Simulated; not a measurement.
# Charge state −2 of Cs_Al in AlN (F-43m), part 2 of 2

How does the lattice of AlN (F-43m) respond to Cs_Al at charge −2, and which states lie at the filling edge? The model is a cell of 54 host atoms with 1 Al taken out and 1 Cs put in.

Plane-wave PAW DFT, r2SCAN; relaxation and single points of a defect supercell at fixed charge in a uniform background.

So far: Set-up; Geometry, r2SCAN.

## (3) Levels and charges at this geometry

Level of this step: plane-wave PAW DFT, r2SCAN; single point of a charged defect supercell on the structure relaxed with r2SCAN; PAW set soft_1.

The relaxed structure is kept and the sampling changed to a 2×2×2 shifted mesh. This run also reports how far each state near the gap is spread.

The sampling is now a 2×2×2 shifted mesh.

The input, qm2.point/input.yaml:

```yaml
crystal:
  checkpoint: "../qm2.relax.run"
  host: checkpoint
total_charge: -2
basis:
  ecutwfc: 500
  xc_grid: 2
hamiltonian:
  xc: r2scan
  pseudopotentials: { kind: paw, paw: { folder: soft_1 } }
kpoints:
  mp_grid: { grid: [2, 2, 2], shift: [0.5, 0.5, 0.5] }
scf:
  occupations: { method: fermi_dirac, width: 0.01 }
  max_iter: 60
output:
  forces: true
  eigenvalues: true
  charged_corrections:
    epsilon: 4.64
    static_epsilon: 8.51
    defect_position: [0.333333, 0.666667, 0.666667]
  eigenstates: { localisation: true }
  populations: true
checkpoint:
  read: "../qm2.relax.run"
  write: "../qm2.point.run"
  compress: false
  write_wavefunctions: false
  write_every: 100000
```

Started as:

```console
dft run input.yaml --threads 4 --pin off --max-ram 7536MiB --backend cpu --events-out ev --progress --plain --runs-dir out
```

Numbers of over 12 decimals in the logs are rounded to 6 here.

Output:

```text
[...]
crystal.checkpoint: the structure is that of <dir>, a `relax` run, at its step 9: its result, under r2scan at a charge of -2 e; 54 atoms read, 0 with a starting moment; crystal.structure_sha256 for this input is
[...]
Crystal: 54 atoms, lattice volume = 563.102 Å³
Basis set: ecut = 500 eV, 14331 PW (Γ), exchange–correlation on 144×144×144 points (8 copies of the dense FFT grid, shifted against one another)
Bands: 166, of which v1, the nominal top of the filled ones, is band 112 counted from 1 (111 counted from 0)
Symmetry: 1 space group operations
[...]
k-points: 4 of 8 (time reversal used)
[...]
Stability of the state it starts from, as read at its close in the unpolarized treatment: not read negative (Ritz values of 1 − χ₀K, real part plus size of imaginary part, from 0.99 to 1.7, by its mixing steps under no symmetry)
[...]
SCF iter   7: F=-30181.533536 eV  HF=-30181.533536 eV  |F-HF|=1.52e-8  |Δ(HF+E_count)|=   3.89e-8  Δρ=2.39e-6  dr2=2.78e-8  dr2_τ=4.28e-9  ethr=4.46e-11  ⟨swp⟩=12.0  Hψ=3238  notcnv=0
SCF 1 converged in 7 iterations: F = -30181.533536 eV  dr2 = 2.78e-8
[...]
SCF converged after 7 iterations
Free energy (F): -30181.533536 eV
[...]
Internal energy: -30181.533536 eV  (E = F + TS)
E sigma→0 (E₀):  -30181.533536 eV
Fermi energy:    10.611449 eV
[...]
--- Forces (eV/Å), atoms counted from 1 ---
  atom   1  Al     0.03598107     0.04785935     0.04685377
  atom   2  N     -0.04189215    -0.03672110    -0.03644659
  [... 15 atoms left out ...]
  atom  18  N     -0.17159561    -0.06937041    -0.06984789
  [... 2 atoms left out ...]
  atom  21  Al    -0.00477454     0.00043877     0.04772439
  [... 1 atom left out ...]
  atom  23  Al     0.03729154    -0.01086185     0.03647312
  [... 6 atoms left out ...]
  atom  30  N     -0.07259118    -0.17477766    -0.07219186
  [... 2 atoms left out ...]
  atom  33  Al     0.03542783     0.03627122     0.07824912
  atom  34  N     -0.06977934    -0.06880487    -0.17711644
  atom  35  Cs     0.23866929     0.23740673     0.24105728
  atom  36  N     -0.14421065    -0.14306919    -0.14433755
  [... 14 atoms left out ...]
  atom  51  Al    -0.00046213    -0.00405773     0.04750675
  [... 1 atom left out ...]
  atom  53  Al    -0.00956154     0.03843117     0.03771211
  [... 1 atom left out ...]
  max |Σ_I F_I| component: 1.72e-2 eV/Å
--- Charged-cell corrections in eV (Makov–Payne, q = -2.000 e, ε = 4.640 of the electrons, 8.510 with the ions) ---
[...]
E_corr1          = +2.170906  (monopole, q²α_M/2εL)
  F Makov-Payne    = n/a  (the rows are of the electrons' constant alone; dft place-levels tells what screens the charge)
[...]
--- Band table (eV) ---
[...]
[... further k-points left out ...]
--- Löwdin populations: 54 sites ---
  site symbol       q [e]
     0     Al      1.9092
     1      N      6.0564
  [... 15 atoms left out ...]
    17      N      6.2023
  [... 2 atoms left out ...]
    20     Al      1.9445
  [... 1 atom left out ...]
    22     Al      1.9432
  [... 6 atoms left out ...]
    29      N      6.2023
  [... 2 atoms left out ...]
    32     Al      1.9469
    33      N      6.2022
    34     Cs      7.5713
    35      N      6.1974
  [... 14 atoms left out ...]
    50     Al      1.9445
  [... 1 atom left out ...]
    52     Al      1.9432
  [... 1 atom left out ...]
  spilling = 0.009603 (of n_electrons = 224.000000)
```

The job ended after 49 s (4 threads of Arm Neoverse V1, shared host; peak memory 2.6 GiB).

In the SCF lines HF is the Harris–Foulkes energy and dr2 the Hartree energy of the density residual, in eV; the loop may stop once dr2 is under the threshold and the program's other checks hold. Hψ counts applications of the Hamiltonian.

Under r2SCAN at a 2×2×2 shifted mesh the largest force component on this structure is 0.24 eV/Å, so it isn't at rest in these settings.

States next to the filling edge at the first k-point, on the run's own zero (eigenstates.tsv). The participation number counts the atoms that a state is spread over, of 54; bands count from 0.

```csv
spin,band,energy (eV),occupation,participation,largest share on,share
both,106,7.173,2.00,17.4,N36,0.12
both,107,7.174,2.00,17.3,N36,0.12
both,108,8.182,2.00,6.8,N18,0.21
both,109,9.152,2.00,3.6,N36,0.50
both,110,9.334,2.00,5.2,N30,0.31
both,111,9.335,2.00,5.2,N34,0.38
both,112,12.116,0.00,46.6,Al9,0.04
both,113,12.332,0.00,45.4,Al27,0.04
both,114,12.332,0.00,45.4,Al15,0.04
both,115,12.392,0.00,50.2,N2,0.03
both,116,12.977,0.00,43.3,Al11,0.04
```

Under r2SCAN at the first k-point of a 2×2×2 shifted mesh, the highest filled state is spread over 5 of 54 atoms, and the lowest empty one, 2.78 eV above it, is spread over 47 of 54 atoms.

Löwdin populations of the atoms near the centre, and their excess over far atoms of the same element, which can also hold differences between inequivalent host sites (the log counts sites from 0):

```csv
atom,distance from the centre (Å),electrons,excess
Cs35,0.04,7.571,-
N36,2.38,6.197,0.130
N34,2.39,6.202,0.135
N30,2.40,6.202,0.135
N18,2.40,6.202,0.135
Al53,3.11,1.943,0.040
Al51,3.12,1.945,0.041
Al23,3.12,1.943,0.040
```

From the caveats of place-levels on the r2SCAN run of this state at a 2×2×2 shifted mesh, each cut to its opening words:

- charge −2: it parts from the run that its charge is read beside by 2 carriers, of which the mean alone is read, by its potential at epsilon 4.64, taken for that of held [...]
- charge −2: its alignment with the host at atomic sites is doubtful: the mean over the far sites moves by +0.6610 eV from their farther parts to their nearer, more than [...]

## (4) Outcome

```json
{
  "charge": "−2",
  "total moment": "none, the run has no spin polarisation",
  "energy gained in the first finished relaxation of this state as set up": "13.08 eV, from the randomly displaced start",
  "largest displacement from the ideal sites": "0.50 Å",
  "neighbours of Cs35": "N 2.38, N 2.38, N 2.38, N 2.41, Al 3.10, Al 3.10, Al 3.10, Al 3.13, Al 3.13, Al 3.13, Al 3.13, Al 3.13, Al 3.13, Al 3.15 Å",
  "correction by place-levels, image charge and alignment (r2SCAN)": "0.07 eV",
  "move of Cs35 off its site": "0.04 Å",
  "highest filled state at the first k-point": "spread over 5 of 54 atoms",
  "lowest empty state at the first k-point": "2.78 eV above it, spread over 47 of 54 atoms"
}
```

**Reading.** At charge −2 the cell relaxes by 13.08 eV from its start (a figure that depends in part on that start) in its first finished relaxation; after the last one (r2SCAN) atoms stand up to 0.50 Å from the ideal sites; at the first k-point the highest filled state is spread over 5 of 54 atoms and the lowest empty one lies 2.78 eV above it. place-levels (r2SCAN) holds charge −2 at 0 μB, and puts (−1/−2) at 3.26 eV above the valence top, with a gap of 3.92 eV. The energy fell by 13.079 eV from the randomly displaced start; against the sites as typed, N34 ends farthest off, by 0.50 Å, once the mean shift is taken out. Against a neutral run at the same places, place-levels reads the difference in charge as narrow (1.20 Å where it is widest against the cell, wide from 1.31 Å); the carrier so read can be that of either run. Limits: r2SCAN makes the gap too small and tends to spread out bound carriers; spin–orbit coupling, which can matter with heavy atoms, is left out; force components of up to 0.24 eV/Å remain in a run at the final settings.

[Logs are printed without paths, hosts, clocks, repeated set-up lines and the standing remarks that a program may print on its own settings, such as how far it seeks lower states.]

[Hosts, paths, dates, database ids (printed as entryN), source tags and the programs' standing remarks are cut or masked in the printed files.]

[A defect's name tells the site on which it was built; relaxed atoms can leave that site.]

[For some hosts the program warned that the k-mesh of the response run may be too coarse for force constants and the static dielectric constant; such warnings are not shown here.]
